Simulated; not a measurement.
# Y2MnNiO6: parallel and opposed starts, part 2 of 2

A self-consistent run ends on one state, which hangs on the start. Several orders of Y2MnNiO6 are therefore started and their energies compared.

Plane-wave spin-polarised DFT; first run at PBEsol with U = 4 eV on Mn d and U = 6 eV on Ni d; each input names its own settings.

So far, largest site moment (μB): step 2 (run 1 (ferro ++++)) 2.86; step 3 (run 2 (antiferro +−−+)) 2.80.

**4. Order 3, typed as antiferro q=(0,0,1/2) +−+−+−−+**

Level of this step: PBEsol with U = 4 eV on Mn d and U = 6 eV on Ni d; plane-wave spin-polarised DFT, collinear, default PAW files, self-consistent single point.

Wavevectors q are in fractions of the reciprocal vectors of the first cell as typed.

To compare like with like, the orbital state of the lowest run so far is carried over.

This order needs a doubled cell of 40 atoms.

The input, input.yaml:

```yaml
crystal:
  lattice:
    - [5.2799065752, 0.0, 0.0]
    - [0.0, 5.599818, 0.0]
    - [-10.452332348, 0.0, 15.158524941]
  atoms:
    - { symbol: "Y", position: [0.229614, 0.929282, 0.124357] }
    - { symbol: "Y", position: [0.229614, 0.929282, 0.624357] }
    - { symbol: "Y", position: [0.770386, 0.429282, 0.125643] }
    - { symbol: "Y", position: [0.770386, 0.429282, 0.625643] }
    - { symbol: "Y", position: [0.770386, 0.070718, 0.375643] }
    - { symbol: "Y", position: [0.770386, 0.070718, 0.875643] }
    - { symbol: "Y", position: [0.229614, 0.570718, 0.374357] }
    - { symbol: "Y", position: [0.229614, 0.570718, 0.874357] }
    - { symbol: Mn, position: [0.5, 0.5, 0.25], spin: 4.5 }
    - { symbol: Mn, position: [0.5, 0.5, 0.75], spin: -4.5 }
    - { symbol: Mn, position: [0.5, 0.0, 0.0], spin: 4.5 }
    - { symbol: Mn, position: [0.5, 0.0, 0.5], spin: -4.5 }
    - { symbol: Ni, position: [0.0, 0.5, 0.0], spin: 2.0 }
    - { symbol: Ni, position: [0.0, 0.5, 0.5], spin: -2.0 }
    - { symbol: Ni, position: [0.0, 0.0, 0.25], spin: -2.0 }
    - { symbol: Ni, position: [0.0, 0.0, 0.75], spin: 2.0 }
    - { symbol: O, position: [0.149474, 0.688055, 0.2237275] }
    - { symbol: O, position: [0.149474, 0.688055, 0.7237275] }
    - { symbol: O, position: [0.850526, 0.188055, 0.0262725] }
    - { symbol: O, position: [0.850526, 0.188055, 0.5262725] }
    - { symbol: O, position: [0.850526, 0.311945, 0.2762725] }
    - { symbol: O, position: [0.850526, 0.311945, 0.7762725] }
    - { symbol: O, position: [0.149474, 0.811945, 0.4737275] }
    - { symbol: O, position: [0.149474, 0.811945, 0.9737275] }
    - { symbol: O, position: [0.74106, 0.707259, 0.028761] }
    - { symbol: O, position: [0.74106, 0.707259, 0.528761] }
    - { symbol: O, position: [0.25894, 0.207259, 0.221239] }
    - { symbol: O, position: [0.25894, 0.207259, 0.721239] }
    - { symbol: O, position: [0.25894, 0.292741, 0.471239] }
    - { symbol: O, position: [0.25894, 0.292741, 0.971239] }
    - { symbol: O, position: [0.74106, 0.792741, 0.278761] }
    - { symbol: O, position: [0.74106, 0.792741, 0.778761] }
    - { symbol: O, position: [0.365692, 0.962765, 0.37881] }
    - { symbol: O, position: [0.365692, 0.962765, 0.87881] }
    - { symbol: O, position: [0.634308, 0.462765, 0.37119] }
    - { symbol: O, position: [0.634308, 0.462765, 0.87119] }
    - { symbol: O, position: [0.634308, 0.037235, 0.12119] }
    - { symbol: O, position: [0.634308, 0.037235, 0.62119] }
    - { symbol: O, position: [0.365692, 0.537235, 0.12881] }
    - { symbol: O, position: [0.365692, 0.537235, 0.62881] }
magnetization:
  spin_polarized: true
kpoints:
  mp_grid: { grid: [6, 4, 2] }
hamiltonian:
  xc: pbesol
  hubbard:
    occupation_matrices:
      a4_more:
        matrix:
          - [0.7, -0.1598, -0.0517, -0.0227, -0.0212]
          - [-0.1598, 0.9089, -0.0239, -0.0057, -0.0242]
          - [-0.0517, -0.0239, 0.9516, -0.0504, 0.0964]
          - [-0.0227, -0.0057, -0.0504, 0.9295, 0.1347]
          - [-0.0212, -0.0242, 0.0964, 0.1347, 0.7056]
      a4_less:
        matrix:
          - [0.274, 0.0741, 0.0212, 0.011, 0.0133]
          - [0.0741, 0.1484, 0.0078, 0.0016, 0.0106]
          - [0.0212, 0.0078, 0.1355, 0.0089, -0.0474]
          - [0.011, 0.0016, 0.0089, 0.141, -0.064]
          - [0.0133, 0.0106, -0.0474, -0.064, 0.2665]
      a5_more:
        matrix:
          - [0.7, -0.1598, 0.0517, -0.0227, 0.0212]
          - [-0.1598, 0.9089, 0.0239, -0.0057, 0.0242]
          - [0.0517, 0.0239, 0.9516, 0.0504, 0.0964]
          - [-0.0227, -0.0057, 0.0504, 0.9295, -0.1347]
          - [0.0212, 0.0242, 0.0964, -0.1347, 0.7056]
      a5_less:
        matrix:
          - [0.274, 0.0741, -0.0212, 0.011, -0.0133]
          - [0.0741, 0.1484, -0.0078, 0.0016, -0.0106]
          - [-0.0212, -0.0078, 0.1355, -0.0089, -0.0474]
          - [0.011, 0.0016, -0.0089, 0.141, 0.064]
          - [-0.0133, -0.0106, -0.0474, 0.064, 0.2665]
      a6_more:
        matrix:
          - [0.9909, 0.0062, 0.0021, -0.0011, -0.0012]
          - [0.0062, 0.9902, -0.0015, -0.0007, 0.0022]
          - [0.0021, -0.0015, 0.9938, 0.0021, -0.0036]
          - [-0.0011, -0.0007, 0.0021, 0.9924, 0.005]
          - [-0.0012, 0.0022, -0.0036, 0.005, 0.991]
      a6_less:
        matrix:
          - [0.3383, 0.3121, 0.079, -0.0478, -0.0247]
          - [0.3121, 0.8435, -0.0312, 0.0125, 0.0352]
          - [0.079, -0.0312, 0.9307, 0.0782, -0.1858]
          - [-0.0478, 0.0125, 0.0782, 0.8857, 0.2625]
          - [-0.0247, 0.0352, -0.1858, 0.2625, 0.3229]
      a7_more:
        matrix:
          - [0.9909, 0.0062, -0.0021, -0.0011, 0.0012]
          - [0.0062, 0.9902, 0.0015, -0.0007, -0.0022]
          - [-0.0021, 0.0015, 0.9938, -0.0021, -0.0036]
          - [-0.0011, -0.0007, -0.0021, 0.9924, -0.005]
          - [0.0012, -0.0022, -0.0036, -0.005, 0.991]
      a7_less:
        matrix:
          - [0.3383, 0.3121, -0.079, -0.0478, 0.0247]
          - [0.3121, 0.8435, 0.0312, 0.0125, -0.0352]
          - [-0.079, 0.0312, 0.9307, -0.0782, -0.1858]
          - [-0.0478, 0.0125, -0.0782, 0.8857, -0.2625]
          - [0.0247, -0.0352, -0.1858, -0.2625, 0.3229]
    sites:
      - { site: 8, l: d, u_eff: 4.0, starting_ns: [{ spin: up, occupation_matrix: a4_more }, { spin: down, occupation_matrix: a4_less }] }
      - { site: 9, l: d, u_eff: 4.0, starting_ns: [{ spin: up, occupation_matrix: a4_less }, { spin: down, occupation_matrix: a4_more }] }
      - { site: 10, l: d, u_eff: 4.0, starting_ns: [{ spin: up, occupation_matrix: a5_more }, { spin: down, occupation_matrix: a5_less }] }
      - { site: 11, l: d, u_eff: 4.0, starting_ns: [{ spin: up, occupation_matrix: a5_less }, { spin: down, occupation_matrix: a5_more }] }
      - { site: 12, l: d, u_eff: 6.0, starting_ns: [{ spin: up, occupation_matrix: a6_more }, { spin: down, occupation_matrix: a6_less }] }
      - { site: 13, l: d, u_eff: 6.0, starting_ns: [{ spin: up, occupation_matrix: a6_less }, { spin: down, occupation_matrix: a6_more }] }
      - { site: 14, l: d, u_eff: 6.0, starting_ns: [{ spin: up, occupation_matrix: a7_less }, { spin: down, occupation_matrix: a7_more }] }
      - { site: 15, l: d, u_eff: 6.0, starting_ns: [{ spin: up, occupation_matrix: a7_more }, { spin: down, occupation_matrix: a7_less }] }
    projectors: ortho-atomic
scf:
  occupations: { method: fermi_dirac, width: 0.05 }
  lower_state_search: "off"
checkpoint:
  write: ground.run
  compress: false
  write_wavefunctions: false
  write_every: 100000
```

The run is started by

```bash
> dft run input.yaml --threads 32 --pin off --max-ram 92160MiB --backend cuda --events-out ev --progress --plain --runs-dir out --max-vram 78GiB
```

Numbers of over 12 decimals in the logs are rounded to 6 here.

The program printed:

```text
[...]
Crystal: 40 atoms, lattice volume = 448.185 Å³
Basis set: ecut = 420 eV, 8745 PW (Γ)
Bands: 235, of which v1, the nominal top of the filled ones, is band 182 counted from 1 (181 counted from 0)
Symmetry: 1 space group operations
[...]
k-points: 28 of 48 (time reversal used)
[...]
Free energy (F): -82539.808750 eV
[...]
Internal energy: -82539.808750 eV  (E = F + TS)
E sigma→0 (E₀):  -82539.808750 eV
Entropy (-TS):   -0.000000 eV (-0.000 meV/atom)
Fermi energy:    11.341933 eV
[...]
--- Specified on-site occupations, and those of the state reported ---
  electrons in the specified blocks: 53.7616 specified, 53.7958 found
[...]
and 8 further, of a largest change up to 0.0150
Occupation matrices written to <dir>
[key lines of the parts left out:]
SCF converged after 24 iterations
Magnetization: 0.0000 μB (182.0000 up, 182.0000 down)
```

Run time: 11 s. Hardware: 1 × NVIDIA GB200 with 32 threads of Arm Neoverse V2, shared host; peak memory 2.1 GiB; 92 s of CPU time.

Site moment by element, in μB:

| element | atoms | mean | spread (r.m.s.) | least | largest |
| --- | --- | --- | --- | --- | --- |
| Y | 8 | 0.00 | 0.00 | 0.00 | 0.00 |
| Mn | 4 | 0.00 | 2.77 | -2.83 | 2.83 |
| Ni | 4 | 0.00 | 1.65 | -1.67 | 1.67 |
| O | 24 | 0.00 | 0.04 | -0.06 | 0.06 |

The atoms farthest from the mean of their element:

| atom | x, y, z (Å) | site moment (μB) |
| --- | --- | --- |
| Mn12 | -2.59, 0.00, 7.58 | -2.83 |
| Mn11 | 2.64, 0.00, 0.00 | 2.83 |
| Mn9 | 0.03, 2.80, 3.79 | 2.70 |
| Mn10 | -5.20, 2.80, 11.37 | -2.70 |
| Ni16 | -7.84, 0.00, 11.37 | 1.67 |
| Ni15 | -2.61, 0.00, 3.79 | -1.67 |
| Ni14 | -5.23, 2.80, 7.58 | -1.64 |
| Ni13 | 0.00, 2.80, 0.00 | 1.64 |

The run ends antiferromagnetic, with moments up to 2.83 μB, 7.11 meV an atom above the first run in free energy.

**5. Start 4: antiferro q=(0,0,1/2) +−+−−+−+**

A self-consistent run from these starting moments shows which magnetic state they lead to.

To compare like with like, the orbital state of the lowest run so far is carried over.

This order needs a doubled cell of 40 atoms.

input.yaml: that of step 4 with these lines changed.

```diff
@@ -18,4 +18,4 @@
     - { symbol: Mn, position: [0.5, 0.0, 0.5], spin: -4.5 }
-    - { symbol: Ni, position: [0.0, 0.5, 0.0], spin: 2.0 }
-    - { symbol: Ni, position: [0.0, 0.5, 0.5], spin: -2.0 }
+    - { symbol: Ni, position: [0.0, 0.5, 0.0], spin: -2.0 }
+    - { symbol: Ni, position: [0.0, 0.5, 0.5], spin: 2.0 }
     - { symbol: Ni, position: [0.0, 0.0, 0.25], spin: -2.0 }
@@ -115,4 +115,4 @@
       - { site: 11, l: d, u_eff: 4.0, starting_ns: [{ spin: up, occupation_matrix: a5_less }, { spin: down, occupation_matrix: a5_more }] }
-      - { site: 12, l: d, u_eff: 6.0, starting_ns: [{ spin: up, occupation_matrix: a6_more }, { spin: down, occupation_matrix: a6_less }] }
-      - { site: 13, l: d, u_eff: 6.0, starting_ns: [{ spin: up, occupation_matrix: a6_less }, { spin: down, occupation_matrix: a6_more }] }
+      - { site: 12, l: d, u_eff: 6.0, starting_ns: [{ spin: up, occupation_matrix: a6_less }, { spin: down, occupation_matrix: a6_more }] }
+      - { site: 13, l: d, u_eff: 6.0, starting_ns: [{ spin: up, occupation_matrix: a6_more }, { spin: down, occupation_matrix: a6_less }] }
       - { site: 14, l: d, u_eff: 6.0, starting_ns: [{ spin: up, occupation_matrix: a7_less }, { spin: down, occupation_matrix: a7_more }] }
```

The program printed:

```text
[...]
Crystal: 40 atoms, lattice volume = 448.185 Å³
Basis set: ecut = 420 eV, 8745 PW (Γ)
Bands: 235, of which v1, the nominal top of the filled ones, is band 182 counted from 1 (181 counted from 0)
Symmetry: 2 space group operations
[...]
k-points: 24 of 48 (time reversal used)
[...]
Free energy (F): -82539.614091 eV
[...]
Internal energy: -82539.614090 eV  (E = F + TS)
E sigma→0 (E₀):  -82539.614091 eV
Entropy (-TS):   -0.000000 eV (-0.000 meV/atom)
Fermi energy:    11.341669 eV
[...]
--- Specified on-site occupations, and those of the state reported ---
  electrons in the specified blocks: 53.7616 specified, 53.8147 found
[...]
and 8 further, of a largest change up to 0.0488
Occupation matrices written to <dir>
[key lines of the parts left out:]
SCF converged after 21 iterations
Magnetization: 0.0000 μB (182.0000 up, 182.0000 down)
```

Wall time 6 s (1 × NVIDIA GB200 with 32 threads); peak memory 1.9 GiB; 57 s of CPU time.

The run ends antiferromagnetic, with moments up to 2.70 μB, 12.0 meV an atom above the first run in free energy.

**6. Start 5: antiferro q=(0,1/2,0) +−+−−+−+**

To compare like with like, the orbital state of the lowest run so far is carried over.

This order needs a doubled cell of 40 atoms.

This run holds the same structure in another cell (b 5.600 → 11.200 Å, c 18.413 → 9.206 Å).

input.yaml, the sections that differ from step 5:

```yaml
crystal:
  lattice:
    - [5.2799065752, 0.0, 0.0]
    - [0.0, 11.199636, 0.0]
    - [-5.226166174, 0.0, 7.5792624705]
  atoms:
    - { symbol: "Y", position: [0.229614, 0.464641, 0.248714] }
    - { symbol: "Y", position: [0.229614, 0.964641, 0.248714] }
    - { symbol: "Y", position: [0.770386, 0.214641, 0.251286] }
    - { symbol: "Y", position: [0.770386, 0.714641, 0.251286] }
    - { symbol: "Y", position: [0.770386, 0.035359, 0.751286] }
    - { symbol: "Y", position: [0.770386, 0.535359, 0.751286] }
    - { symbol: "Y", position: [0.229614, 0.285359, 0.748714] }
    - { symbol: "Y", position: [0.229614, 0.785359, 0.748714] }
    - { symbol: Mn, position: [0.5, 0.25, 0.5], spin: 4.5 }
    - { symbol: Mn, position: [0.5, 0.75, 0.5], spin: -4.5 }
    - { symbol: Mn, position: [0.5, 0.0, 0.0], spin: 4.5 }
    - { symbol: Mn, position: [0.5, 0.5, 0.0], spin: -4.5 }
    - { symbol: Ni, position: [0.0, 0.25, 0.0], spin: -2.0 }
    - { symbol: Ni, position: [0.0, 0.75, 0.0], spin: 2.0 }
    - { symbol: Ni, position: [0.0, 0.0, 0.5], spin: -2.0 }
    - { symbol: Ni, position: [0.0, 0.5, 0.5], spin: 2.0 }
    - { symbol: O, position: [0.149474, 0.3440275, 0.447455] }
    - { symbol: O, position: [0.149474, 0.8440275, 0.447455] }
    - { symbol: O, position: [0.850526, 0.0940275, 0.052545] }
    - { symbol: O, position: [0.850526, 0.5940275, 0.052545] }
    - { symbol: O, position: [0.850526, 0.1559725, 0.552545] }
    - { symbol: O, position: [0.850526, 0.6559725, 0.552545] }
    - { symbol: O, position: [0.149474, 0.4059725, 0.947455] }
    - { symbol: O, position: [0.149474, 0.9059725, 0.947455] }
    - { symbol: O, position: [0.74106, 0.3536295, 0.057522] }
    - { symbol: O, position: [0.74106, 0.8536295, 0.057522] }
    - { symbol: O, position: [0.25894, 0.1036295, 0.442478] }
    - { symbol: O, position: [0.25894, 0.6036295, 0.442478] }
    - { symbol: O, position: [0.25894, 0.1463705, 0.942478] }
    - { symbol: O, position: [0.25894, 0.6463705, 0.942478] }
    - { symbol: O, position: [0.74106, 0.3963705, 0.557522] }
    - { symbol: O, position: [0.74106, 0.8963705, 0.557522] }
    - { symbol: O, position: [0.365692, 0.4813825, 0.75762] }
    - { symbol: O, position: [0.365692, 0.9813825, 0.75762] }
    - { symbol: O, position: [0.634308, 0.2313825, 0.74238] }
    - { symbol: O, position: [0.634308, 0.7313825, 0.74238] }
    - { symbol: O, position: [0.634308, 0.0186175, 0.24238] }
    - { symbol: O, position: [0.634308, 0.5186175, 0.24238] }
    - { symbol: O, position: [0.365692, 0.2686175, 0.25762] }
    - { symbol: O, position: [0.365692, 0.7686175, 0.25762] }
kpoints:
  mp_grid: { grid: [6, 2, 4] }
# magnetization, hamiltonian, scf, checkpoint: as in step 5
```

The program printed:

```text
[...]
Crystal: 40 atoms, lattice volume = 448.185 Å³
Basis set: ecut = 420 eV, 8781 PW (Γ)
Bands: 235, of which v1, the nominal top of the filled ones, is band 182 counted from 1 (181 counted from 0)
Symmetry: 2 space group operations
[...]
k-points: 28 of 48 (time reversal used)
[...]
Free energy (F): -82539.729901 eV
[...]
Internal energy: -82539.729901 eV  (E = F + TS)
E sigma→0 (E₀):  -82539.729901 eV
Entropy (-TS):   -0.000000 eV (-0.000 meV/atom)
Fermi energy:    11.379582 eV
[...]
--- Specified on-site occupations, and those of the state reported ---
  electrons in the specified blocks: 53.7616 specified, 53.8099 found
[...]
and 8 further, of a largest change up to 0.0385
Occupation matrices written to <dir>
[key lines of the parts left out:]
SCF converged after 21 iterations
Magnetization: -0.0000 μB (182.0000 up, 182.0000 down)
```

Wall time 6.7 s (1 × NVIDIA GB200 with 32 threads); peak memory 2.2 GiB.

The run ends antiferromagnetic, with moments up to 2.74 μB, 9.08 meV an atom above the first run in free energy.

**7. Ranking**

Lowest of the starts tried; no proof of the ground state. Ranking, by row:

| typed order | final state | order kept | energy over the lowest (meV an atom) | energy (meV a magnetic atom) | largest moment (μB) | net moment (μB a cell) | atoms |
| --- | --- | --- | --- | --- | --- | --- | --- |
| ferro ++++ | ferromagnetic | yes | 0 | 0 | 2.86 | 10 | 20 |
| antiferro +--+ | antiferromagnetic | yes | 4.623 | 23.11 | 2.797 | 0 | 20 |
| antiferro q=(0,0,1/2) +-+-+--+ | antiferromagnetic | yes | 7.11 | 35.55 | 2.829 | 0 | 40 |
| antiferro q=(0,1/2,0) +-+--+-+ | antiferromagnetic | yes | 9.081 | 45.41 | 2.736 | 0 | 40 |
| antiferro q=(0,0,1/2) +-+--+-+ | antiferromagnetic | yes | 11.98 | 59.88 | 2.701 | 0 | 40 |

**8. Check by the couplings**

Couplings from a run on the lowest state (constrained moments), the nearest shells, then any above a tenth of the largest J:

| pair | distance (Å) | mean J (meV) | range within the shell (meV) |
| --- | --- | --- | --- |
| Mn–Ni | 3.79 | 5.86 | 0 |
| Mn–Ni | 3.85 | 6.54 | 0.72 |
| Mn–Mn | 5.28 | 0.171 | 0 |
| Ni–Ni | 5.28 | -0.217 | 0 |
| Mn–Mn | 5.39 | 0.0822 | 0 |
| Ni–Ni | 5.39 | -0.159 | 0 |
| Mn–Mn | 5.41 | 0.137 | 0 |
| Ni–Ni | 5.41 | -0.0931 | 0 |

With E = −Σ J e·e over ordered pairs, summed pair by pair out to 8.60 Å, the orders cost (meV a magnetic atom):

| typed order | self-consistent | from the couplings |
| --- | --- | --- |
| ferro ++++ | 0.0 | 0.0 |
| antiferro +--+ | 23.1 | 23.2 |
| antiferro q=(0,0,1/2) +-+-+--+ | 35.6 | 37.3 |
| antiferro q=(0,1/2,0) +-+--+-+ | 45.4 | 47.9 |
| antiferro q=(0,0,1/2) +-+--+-+ | 59.9 | 63.5 |

**9. Outcome**

| Property | Result |
| --- | --- |
| lowest state found | ferromagnetic (typed ferro ++++) |
| largest site moment in that state | 2.86 μB |
| net moment a cell in that state | 10 μB |
| next state | antiferromagnetic, 23.1 meV a magnetic atom higher |

Of the runs that finished, the ferromagnetic state from the start «ferro ++++» lies lowest, with moments up to 2.86 μB, 23 meV a magnetic atom below the next, an antiferromagnetic state. The moments on Mn and Ni change by no more than 6 % between the orders, so they keep their size. The couplings rank the orders as the self-consistent runs do; the largest miss is 3.59 meV, on an order at 59.9 meV.

Caveats: Only 5 distinct collinear end states were compared; further patterns, canted and longer-period orders are not in the ranking. The cell is a computed entry of a database, at its computed volume; whether it is the phase that this substance takes at low temperature was not checked, so the results belong to this structure alone.

[Logs and program files are shortened in this print: banners, set-up blocks, solver, clock and traceback lines can be left out without a mark of their own.]

[Logs are printed without paths, hosts, clocks, repeated set-up lines and the standing remarks that a program may print on its own settings, such as how far it seeks lower states.]

[Hosts, paths, dates, database ids (printed as entryN), source tags and the programs' standing remarks are cut or masked in the printed files.]

[Where a cell is said to come from a database of computed structures, the database is the Materials Project.]
